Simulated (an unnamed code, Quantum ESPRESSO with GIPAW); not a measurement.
# LiAlSi2O6: reducing one 29Si shielding tensor by hand

A GIPAW calculation (PBEsol, plane-wave PAW, Quantum ESPRESSO with GIPAW in a patched development version; no macroscopic shape term) gives this shielding tensor, in ppm and Cartesian axes, for one Si site of LiAlSi2O6 (atom 1; SiO4, Q4(2Al2Si); site symmetry 2):

```
    410.07       -3.82        0.00
     -1.71      441.84        0.00
      0.00        0.00      428.46
```

The cell is the C222 form of a database entry, atoms relaxed, static and at 0 K.

To turn shieldings into shifts, lines fitted to measured solids are used. 29Si: δ = (325.0 − σ), zero at TMS, fitted to 9 measured values, from Al2Si2O5(OH)4, BaSiO3, CaAl2Si2H4O10, Li2Si2O5, Na2Si2O5, SiO2 and SrLi2SiO4, with a scatter of 1.4 ppm r.m.s. (this compound left out), with σ taken with the shape term of a sphere (7.2 ppm here). Kinds of site that fitted badly were split off after the misses were seen, so the scatter is that of the points kept.

**Task.** Find the isotropic shielding, the principal values, span and skew, and the reduced anisotropy and asymmetry, and turn them into shifts.

1. The isotropic value is a third of the trace: (410.07 + 441.84 + 428.46) / 3 = 426.8 ppm.

2. Line positions depend to first order on the symmetric part alone, (σ + σᵀ)/2. The antisymmetric part, at most 1.1 ppm here, drops out. Less the isotropic value, the symmetric part is

```
    -16.72       -2.76        0.00
     -2.76       15.05        0.00
      0.00        0.00        1.67
```

3. For this traceless matrix D, let p = tr(D²)/6 = 87.36 and q = det(D)/2 = -216.5. With φ = arccos(q / p^(3/2)) / 3 = 35.13°, the eigenvalues are 2√p cos(φ + 120°·m): 15.3, 1.7 and -17.0. So σ11 = 409.8, σ22 = 428.5 and σ33 = 442.1 ppm.

4. Span Ω = σ33 − σ11 = 32.2 ppm. Skew κ = 3(σ_iso − σ22)/Ω = -0.16.

5. In the Haeberlen order, zz is the value farthest from σ_iso (409.8), yy the nearest (428.5). The reduced anisotropy is σ_zz − σ_iso = -17.0 ppm and η = (σ_yy − σ_xx)/(σ_zz − σ_iso) = 0.80.

6. On the shift scale δ = (325.0 − σ − 7.2): δ_iso = -109.0 ppm, δ11 = -92.0, δ22 = -110.7, δ33 = -124.3 ppm. From the shielding alone, a static powder pattern of a rigid site has its edges at δ11 and δ33 and its peak at δ22. The line's scatter, 1.4 ppm, is the least error to expect on δ_iso. The sphere's term is a rough estimate taken as isotropic; its anisotropy can move the principal values by a few ppm, most in hexagonal and trigonal cells, where this build's susceptibility is unreliable.

Measured cost of this study's runs, whether or not they are used above (PBEsol, LiAlSi2O6, 10 atoms, k-mesh 4×4×3, cutoff 55 Ry), all on 4 MPI ranks of Arm Neoverse V2, shared host:

| program | run | wall time |
| --- | --- | --- |
| Quantum ESPRESSO's pw.x | SCF | 72 s |
| Quantum ESPRESSO's gipaw.x | NMR shieldings | 6.5 min |

Each time is that of one step. Some steps read the files of earlier runs, which need not all be listed here.

[Banner, clock, file and message-heading lines were taken out of the pw.x and gipaw.x logs.]

[Logs are printed without paths, hosts, clocks, repeated set-up lines and the standing remarks that a program may print on its own settings, such as how far it seeks lower states.]

[Hosts, paths, dates, database ids (printed as entryN), source tags and the programs' standing remarks are cut or masked in the printed files.]

[This study's Quantum ESPRESSO runs used a patched development version (8.0dev).]
